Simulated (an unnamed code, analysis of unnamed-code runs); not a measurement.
# Charge state +1 of V_O (F centre) in Li2O (Fm-3m)

How does the lattice of Li2O (Fm-3m) respond to V_O (F centre) at charge +1, and which states lie at the filling edge? The model is a cell of 96 host atoms with 1 O taken out.

Program: the unnamed code. Level of theory: plane-wave PAW DFT, LDA; relaxation and single points of a defect supercell at fixed charge in a uniform background. Results are calculated unless marked as measured.

## 1. The starting structure

The cell holds 95 atoms: 64 Li and 31 O. Cell: a = 8.988 Å, b = 8.988 Å, c = 8.988 Å, α = 90.0°, β = 90.0°, γ = 90.0°. It derives from Li2O (space group Fm-3m). Nearest the centre at fractional (0.500, 0.500, 0.500): Li89 at 1.95 Å, Li73 at 1.95 Å, Li62 at 1.95 Å, Li39 at 1.95 Å, Li54 at 1.95 Å, Li20 at 1.95 Å, Li31 at 1.95 Å, Li4 at 1.95 Å. The cell carries charge +1.

Screening for the image-charge correction: ε∞ = 2.93, ε0 = 6.74, computed on the host (DFPT, PBEsol, on the LDA cell), and a cell off the functional's own equilibrium shifts the ionic part.

The cell's shortest repeat is 9.0 Å.

The run is spin-polarised, with the moment locked to 1 μB.

## 2. Relaxation, LDA

Each atom starts 0.05 Å or so off its site in a random direction: a symmetric start keeps its symmetry, and would miss off-centre moves and Jahn–Teller distortions. Forces are taken at the zone centre alone. The cell holds 1 electron fewer than the neutral one, with a uniform background that keeps it neutral on the whole. The electron count is odd, so at least one spin is unpaired; this run locks the moment at 1 μB.

Contents of qp1_M1.relax_smeared/input.yaml:

```yaml
crystal:
  lattice:
    - [4.49390788, 0.0, 0.0]
    - [0.0, 4.49390788, 0.0]
    - [0.0, 0.0, 4.49390788]
  atoms:
    - { symbol: Li, position: [0.25, 0.25, 0.75] }
    - { symbol: Li, position: [0.25, 0.75, 0.25] }
    - { symbol: Li, position: [0.75, 0.25, 0.25] }
    - { symbol: Li, position: [0.75, 0.75, 0.75] }
    - { symbol: Li, position: [0.25, 0.25, 0.25] }
    - { symbol: Li, position: [0.25, 0.75, 0.75] }
    - { symbol: Li, position: [0.75, 0.25, 0.75] }
    - { symbol: Li, position: [0.75, 0.75, 0.25] }
    - { symbol: O, position: [0.0, 0.0, 0.0] }
    - { symbol: O, position: [0.0, 0.5, 0.5] }
    - { symbol: O, position: [0.5, 0.0, 0.5] }
    - { symbol: O, position: [0.5, 0.5, 0.0] }
  supercell: [2, 2, 2]
  defects: [{ vacancy: 92 }]
total_charge: 1
basis:
  ecutwfc: 420
  xc_grid: 2
hamiltonian:
  xc: lda
kpoints:
  mp_grid: { grid: [1, 1, 1] }
magnetization:
  spin_polarized: true
  initial_magnetization: 1
  spin_locking: { lock_magnetization: hard }
scf:
  occupations: { method: fermi_dirac, width: 0.01 }
  max_iter: 80
output:
  forces: true
  charged_corrections: { epsilon: 2.93, static_epsilon: 6.74 }
relax:
  f_tol: 0.01
  max_steps: 80
  random_displacement: { amplitude: 0.05, seed: 7 }
checkpoint:
  write: "../qp1_M1.relax_smeared.run"
  compress: false
  write_wavefunctions: true
  write_every: 100000
```

Started as:

```console
dft run input.yaml --threads 4 --pin off --max-ram 7536MiB --backend cpu --events-out ev --progress --plain --runs-dir out
```

Numbers of over 12 decimals in the logs are rounded to 6 here.

Output:

```text
[... repeated set-up lines and file paths are left out, and long positions are rounded to six places ...]
Engine: dft, x86_64-unknown-linux-gnu
Pseudopotentials: kind: paw
Pseudopotential: Li, paw, valence charge 3, recommended cutoff 420 eV (normal), Li.paw
Pseudopotential: O, paw, valence charge 6, recommended cutoff 420 eV (normal), O.paw
Functional definition: SPW92
  exchange = slater_x
  correlation = pw_c
Crystal: 95 atoms, lattice volume = 726.043 Å³
Basis set: ecut = 420 eV, 14147 PW (Γ), exchange–correlation on 128×128×128 points (8 copies of the dense FFT grid, shifted against one another)
Bands: 284, of which v1, the nominal top of the filled ones, is band 189 counted from 1 (188 counted from 0)
Symmetry: 1 space group operations
k-points: 1
Non-local potential: Li, projectors of the file, l = 0: 3, l = 1: 2, l = 2: 1
Non-local potential: O, projectors of the file, l = 0: 2, l = 1: 2, l = 2: 1
PAW form: soft (Blöchl's): semilocal exchange-correlation on the pseudo side does not see the compensation charge
PAW frozen core: O, regenerated for the run's functional, and the local potential with it (the file was generated under x = pbe(κ = 0.804, μ = 0.219515), c = pbe(β = 0.066725))
PAW one-centre angular grid: Li, 110 points (default); XC on 64 Gauss nodes
PAW one-centre angular grid: O, 110 points (default); XC on 64 Gauss nodes
Initial density: superposition of atomic densities (chi_scale 0.1, normalization cell, long waves kept (reshape's long-wave potential 0.42 eV rms))
Starting moments: Σ|m| = 1 μB on 95 of 95 sites
Initial wavefunctions: pseudopotential atomic-orbital guess
Functional: x = slater, c = lda
SCF iter   1: F=—  HF=-30226.608795 eV  |F-HF|=—  |Δ(HF+E_count)|=         —  Δρ=2.44e-2 (↑2.22e-2 ↓2.44e-2)  dr2=1.24e1  dr2_m=7.65e-2  M=1.000 μB ∫|m|=1.015 μB  β_m=0.30  ethr=3.10e-3  ⟨swp⟩=6.0  Hψ=2332  notcnv=0  defer=86
preconditioner: auto → Resta (q_TF=auto, 2.446 Å⁻¹)  ε∞=3.0  [insulator: Δε(μ)=1.354 eV  Ē_g=15.402 eV  σ=0.010 eV  W_gap=1.00  n_scr=178 (ndim 8)  ℏωp=21.7 eV  f_vac=0.000  D(μ)=0.00/eV (n_scr^D=0)  ε∞_Penn≈3.0]
spin=Collinear: Resta preconditioning applied to the charge; magnetization (m = ρ↑ − ρ↓) channel mixes plain (no charge-response kernel on spin).
SCF iter   2: F=—  HF=-30226.272667 eV  |F-HF|=—  |Δ(HF+E_count)|=   3.36e-1  Δρ=1.85e-2 (↑1.70e-2 ↓1.85e-2)  dr2=7.05e0  dr2_m=4.04e-2  M=1.000 μB ∫|m|=1.014 μB  β_m=0.65  ethr=3.10e-3  ⟨swp⟩=1.0  Hψ=654  notcnv=0  defer=97
SCF iter   3: F=—  HF=-30225.837279 eV  |F-HF|=—  |Δ(HF+E_count)|=   4.35e-1  Δρ=3.77e-3 (↑3.69e-3 ↓3.77e-3)  dr2=3.77e-1  dr2_m=1.68e-4  M=1.000 μB ∫|m|=1.018 μB  β_m=0.58  ethr=1.87e-3  ⟨swp⟩=2.0  Hψ=404  notcnv=0  defer=116
SCF iter   4: F=—  HF=-30225.765971 eV  |F-HF|=—  |Δ(HF+E_count)|=   7.13e-2  Δρ=1.06e-3 (↑1.01e-3 ↓1.06e-3)  dr2=2.15e-2  dr2_m=1.74e-4  M=1.000 μB ∫|m|=1.019 μB  β_m=0.79  ethr=1.00e-4  ⟨swp⟩=2.0  Hψ=776  notcnv=0  defer=178
SCF iter   5: F=—  HF=-30225.780421 eV  |F-HF|=—  |Δ(HF+E_count)|=   1.44e-2  Δρ=3.27e-4 (↑3.22e-4 ↓3.27e-4)  dr2=2.46e-3  dr2_m=3.79e-6  M=1.000 μB ∫|m|=1.017 μB  β_m=0.77  ethr=5.70e-6  ⟨swp⟩=2.0  Hψ=646  notcnv=0  defer=178
SCF iter   6: F=—  HF=-30225.781903 eV  |F-HF|=—  |Δ(HF+E_count)|=   1.48e-3  Δρ=2.49e-4 (↑2.46e-4 ↓2.49e-4)  dr2=1.37e-3  dr2_m=3.44e-7  M=1.000 μB ∫|m|=1.017 μB  β_m=0.62  ethr=6.53e-7  ⟨swp⟩=2.0  Hψ=741  notcnv=0  defer=178
SCF iter   7: F=—  HF=-30225.781616 eV  |F-HF|=—  |Δ(HF+E_count)|=   2.87e-4  Δρ=3.66e-5 (↑3.42e-5 ↓3.66e-5)  dr2=3.29e-5  dr2_m=2.70e-7  M=1.000 μB ∫|m|=1.017 μB  β_m=0.75  ethr=3.62e-7  ⟨swp⟩=2.0  Hψ=629  notcnv=0  defer=178
SCF iter   8: F=—  HF=-30225.781628 eV  |F-HF|=—  |Δ(HF+E_count)|=   1.22e-5  Δρ=8.26e-6 (↑8.26e-6 ↓8.26e-6)  dr2=1.65e-6  dr2_m=1.03e-8  M=1.000 μB ∫|m|=1.017 μB  β_m=0.75  ethr=6.63e-10  ⟨swp⟩=2.0  Hψ=1376  notcnv=0
SCF iter   9: F=-30225.781628 eV  HF=-30225.781628 eV  |F-HF|=4.14e-7  |Δ(HF+E_count)|=   2.21e-7  Δρ=5.01e-6 (↑4.97e-6 ↓5.01e-6)  dr2=5.65e-7  dr2_m=1.70e-9  M=1.000 μB ∫|m|=1.017 μB  ethr=4.38e-10  ⟨swp⟩=3.0  Hψ=1131  notcnv=0
SCF 1 converged in 9 iterations: F = -30225.781628 eV  dr2 = 5.65e-7
  greatest PAW one-centre occupation: 1.001 electrons in one spin orbital (limit 2), on the Li atom at site 6 (counted from 0), in its partial waves of l = 0
relax step   1: F+E_penalty+E_count = -30225.78162806 eV  Δ(F+E_penalty+E_count) = +0.000e0 eV  max|allowed force component| = 1.074e0 eV/Å  Δτ_max = 0.0000 Å  (9 SCF iters, dr2 threshold 2.50e-6 eV, accepted)
[... the SCF cycles and remarks between the steps are left out from here to the last step ...]
relax step   2: F+E_penalty+E_count = -30226.94108639 eV  Δ(F+E_penalty+E_count) = -1.159e0 eV  max|allowed force component| = 5.905e-1 eV/Å  Δτ_max = 0.1006 Å  (6 SCF iters, dr2 threshold 7.22e-5 eV, accepted)
relax step   3: F+E_penalty+E_count = -30227.48300932 eV  Δ(F+E_penalty+E_count) = -5.419e-1 eV  max|allowed force component| = 2.866e-2 eV/Å  Δτ_max = 0.1021 Å  (6 SCF iters, dr2 threshold 2.18e-5 eV, accepted)
relax step   4: F+E_penalty+E_count = -30227.48301280 eV  Δ(F+E_penalty+E_count) = -3.475e-6 eV  max|allowed force component| = 2.875e-2 eV/Å  Δτ_max = 0.0000 Å  (4 SCF iters, accepted)
SCF iter   1: F=—  HF=-30227.483525 eV  |F-HF|=—  |Δ(HF+E_count)|=         —  Δρ=2.00e-4 (↑1.78e-4 ↓2.00e-4)  dr2=7.29e-4  dr2_m=4.14e-6  M=1.000 μB ∫|m|=1.014 μB  β_m=0.30  ethr=3.18e-6  ⟨swp⟩=5.5  Hψ=1426  notcnv=0  defer=179
SCF iter   2: F=—  HF=-30227.483449 eV  |F-HF|=—  |Δ(HF+E_count)|=   7.55e-5  Δρ=1.38e-4 (↑1.23e-4 ↓1.38e-4)  dr2=3.47e-4  dr2_m=2.03e-6  M=1.000 μB ∫|m|=1.014 μB  β_m=0.60  ethr=1.93e-7  ⟨swp⟩=1.0  Hψ=654  notcnv=0  defer=178
SCF iter   3: F=—  HF=-30227.483396 eV  |F-HF|=—  |Δ(HF+E_count)|=   5.35e-5  Δρ=3.88e-5 (↑3.78e-5 ↓3.88e-5)  dr2=3.86e-5  dr2_m=2.64e-8  M=1.000 μB ∫|m|=1.014 μB  β_m=0.55  ethr=9.20e-8  ⟨swp⟩=2.0  Hψ=748  notcnv=0  defer=178
SCF iter   4: F=—  HF=-30227.484402 eV  |F-HF|=—  |Δ(HF+E_count)|=   1.01e-3  Δρ=8.14e-6 (↑7.29e-6 ↓8.14e-6)  dr2=1.40e-6  dr2_m=1.38e-8  M=1.000 μB ∫|m|=1.014 μB  β_m=0.77  ethr=1.02e-8  ⟨swp⟩=2.0  Hψ=637  notcnv=0  defer=178
SCF iter   5: F=—  HF=-30227.484402 eV  |F-HF|=—  |Δ(HF+E_count)|=   8.19e-8  Δρ=3.46e-6 (↑3.37e-6 ↓3.46e-6)  dr2=2.56e-7  dr2_m=5.87e-10  M=1.000 μB ∫|m|=1.014 μB  β_m=0.66  ethr=3.73e-10  ⟨swp⟩=2.0  Hψ=633  notcnv=0  defer=178
SCF iter   6: F=-30227.484402 eV  HF=-30227.484402 eV  |F-HF|=7.04e-9  |Δ(HF+E_count)|=   5.31e-8  Δρ=1.01e-6 (↑9.58e-7 ↓1.01e-6)  dr2=1.97e-8  dr2_m=1.84e-10  M=1.000 μB ∫|m|=1.014 μB  ethr=2.65e-11  ⟨swp⟩=3.0  Hψ=1194  notcnv=0
SCF 5 converged in 6 iterations: F = -30227.484402 eV  dr2 = 1.97e-8
relax step   5: F+E_penalty+E_count = -30227.48440165 eV  Δ(F+E_penalty+E_count) = -1.389e-3 eV  max|allowed force component| = 8.027e-4 eV/Å  Δτ_max = 0.0089 Å  (6 SCF iters, accepted)
NSCF: frozen V_eff on 1 k-points
the band table was solved once a step of the walk had ended and its energy, with any forces and stress, was formed, with the checks that follow a solve (2473 applications of the Hamiltonian). They found nothing against the state; [...]
SCF converged after 6 iterations
Stability checked in part: among states of this total moment the steps that led to this state did not find it unstable. No probe was made; neither looks for a lower state of another moment (fixed_total_moment; see scf.lower_state_search)
Magnetization: 1.0000 μB (189.0000 up, 188.0000 down)
Absolute magnetization: 1.0150 μB (∫|ρ↑−ρ↓|, with the PAW one-centre terms)
Spin contamination: 0.0014 ħ² per cell (⟨S²⟩ above its minimum at these occupations)
Per-site moments (μB) at R_I (Å): [(0.000280914, 0.801797), (0.000281013, 0.801763), (0.000280877, 0.801784), [... 92 left out ...]
Free energy (F): -30227.484402 eV
Harris-Foulkes:  -30227.484402 eV  (|F-HF|=7.04e-9)
Internal energy: -30227.484402 eV  (E = F + TS)
E sigma→0 (E₀):  -30227.484402 eV
Fermi energy:    5.422378 (↑ 6.508991, ↓ 4.471602) eV
--- Per-component energies (eV) ---
  E_band       = -5331.763060
  E_kinetic    = 6958.383661
  E_local      = -17740.377301  (includes V_loc(G=0)·N_el)
  E_nonlocal   = -545.959290
  E_hartree    = 5877.283888
  E_xc         = -3000.181310
  E_vxc        = -3872.457019  (∫ρ·V_xc dr)
  E_paw        = -5757.779206  (= ΣΔE_a)
  E_vpaw       = -1886.009163  (= ΣTr[D̂ρ^β])
  E_aug_tail   = 0.078754  (compensation charges beyond the density's cutoff)
  E_ewald      = -16021.938163
  E_core_change = 3.004566  (= ΣΔE_core)
  E_smearing   = -0.000000  (= −TS)
  E_closure    = -0.000000  (closes the sum)
  E_deformation_potential = 18.678226  (in the stress; not in F)
  Σ components = -30227.484402   (vs F -30227.484402, Δ=0.00e0)
--- Forces (eV/Å), atoms counted from 1 ---
  atom   1  Li    -0.00020913    -0.00007228     0.00003983
  atom   2  Li    -0.00014305    -0.00016988    -0.00015858
  [... 1 atom left out ...]
  atom   4  Li     0.00068319     0.00021782     0.00043026
  [... 15 atoms left out ...]
  atom  20  Li     0.00024034     0.00009554    -0.00022215
  [... 10 atoms left out ...]
  atom  31  Li     0.00067260    -0.00080289     0.00064868
  [... 7 atoms left out ...]
  atom  39  Li     0.00028971    -0.00038030    -0.00006150
  [... 7 atoms left out ...]
  atom  47  O      0.00008873     0.00011541    -0.00006524
  [... 6 atoms left out ...]
  atom  54  Li    -0.00053252     0.00043349     0.00050036
  [... 3 atoms left out ...]
  atom  58  O      0.00003215    -0.00042587    -0.00060923
  [... 3 atoms left out ...]
  atom  62  Li    -0.00060094     0.00056325    -0.00074577
  [... 10 atoms left out ...]
  atom  73  Li    -0.00003875    -0.00034923    -0.00015577
  [... 15 atoms left out ...]
  atom  89  Li    -0.00031045    -0.00030196    -0.00054083
  [... 6 atoms left out ...]
  max |Σ_I F_I| component: 1.68e-5 eV/Å
--- Charged-cell corrections in eV (Makov–Payne, q = +1.000 e, ε = 6.740) ---
  F (periodic)     = -30227.484402  (uncorrected; the corrections below are reported, never added to it)
  E_corr1          = +0.337219  (monopole, q²α_M/2εL)
  F Makov-Payne    = -30227.147182  (F + E_corr1; no measured alignment; for a localised charge, not one spread in a band: unchecked)
  no potential alignment in this run, which stands beside a crystal: run the host's input off dft write-host-input, and read the two finished runs by dft place-levels (neither reads a slab, a wire or a sheet, whose cell leaves a vacuum)
--- Band table (eV) ---
  k-point 0 ↑: bands = ["-38.8466", "-38.7975", "-38.7972", "-38.7971", [... 276 left out ...] "16.9323", "16.9324", "16.9325", "16.9389"]
  k-point 0 ↓: bands = ["-38.8196", "-38.7702", "-38.7699", "-38.7698", [... 276 left out ...] "16.9363", "16.9365", "16.9365", "16.9421"]
--- Relaxed structure (5 steps of the walk, 5 accepted, 0 SCFs on fresh bases) ---
  F+E_penalty+E_count = -30227.48440165 eV   max|allowed force component| = 8.027e-4 eV/Å
  atoms:
    - { symbol: Li, position: [0.125070, 0.124347, 0.374662] }
    - { symbol: Li, position: [0.125068, 0.374414, 0.124596] }
    [... 1 atom left out ...]
    - { symbol: Li, position: [0.364562, 0.363855, 0.364093] }
    [... 15 atoms left out ...]
    - { symbol: Li, position: [0.364588, 0.363854, 0.635819] }
    [... 10 atoms left out ...]
    - { symbol: Li, position: [0.364539, 0.635597, 0.364074] }
    [... 7 atoms left out ...]
    - { symbol: Li, position: [0.364571, 0.635577, 0.635809] }
    [... 7 atoms left out ...]
    - { symbol: O, position: [0.251287, 0.499710, 0.749109] }
    [... 6 atoms left out ...]
    - { symbol: Li, position: [0.636302, 0.363830, 0.364104] }
    [... 3 atoms left out ...]
    - { symbol: O, position: [0.500429, 0.250564, 0.250824] }
    [... 3 atoms left out ...]
    - { symbol: Li, position: [0.636322, 0.363824, 0.635849] }
    [... 10 atoms left out ...]
    - { symbol: Li, position: [0.636270, 0.635558, 0.364127] }
    [... 15 atoms left out ...]
    - { symbol: Li, position: [0.636301, 0.635565, 0.635848] }
    [... 6 atoms left out ...]
```

The job ended after 26 s (4 threads of AMD EPYC 9B14 (Zen 4), shared host; peak memory 1.5 GiB; 96 s of CPU time).

Step by step:

```csv
step,energy less that of the first step (eV),largest force component (eV/Å)
1,0.0000,1.0745
2,-1.1595,0.5905
3,-1.7014,0.0287
4,-1.7014,0.0287
5,-1.7028,0.0008
```

The atoms that moved most (Å, from the sites as typed, ahead of the random displacement, the mean shift of all atoms taken out):

```csv
atom,dx,dy,dz,length
Li31,-0.098,0.098,-0.098,0.170
Li62,0.098,-0.098,0.098,0.169
Li54,0.098,-0.098,-0.098,0.169
Li89,0.098,0.098,0.098,0.169
Li4,-0.098,-0.098,-0.098,0.169
Li39,-0.098,0.098,0.097,0.169
Li20,-0.097,-0.098,0.098,0.169
Li73,0.097,0.098,-0.097,0.169
```

The largest force component ends at 0.0008 eV/Å, within the tolerance of 0.01 eV/Å. The energy fell by 1.70 eV, counted from the randomly displaced start.

The atoms nearest to the centre after the run:

```csv
atom,distance (Å)
Li39,2.111
Li31,2.112
Li20,2.114
Li4,2.115
Li73,2.116
Li89,2.116
Li62,2.119
Li54,2.119
```

(Part 1 of 2 ends here.)

[Logs are printed without paths, hosts, clocks, repeated set-up lines and the standing remarks that a program may print on its own settings, such as how far it seeks lower states.]

[Hosts, paths, dates, database ids (printed as entryN), source tags and the programs' standing remarks are cut or masked in the printed files.]

[A defect's name tells the site on which it was built; relaxed atoms can leave that site.]

[For some hosts the program warned that the k-mesh of the response run may be too coarse for force constants and the static dielectric constant; such warnings are not shown here.]
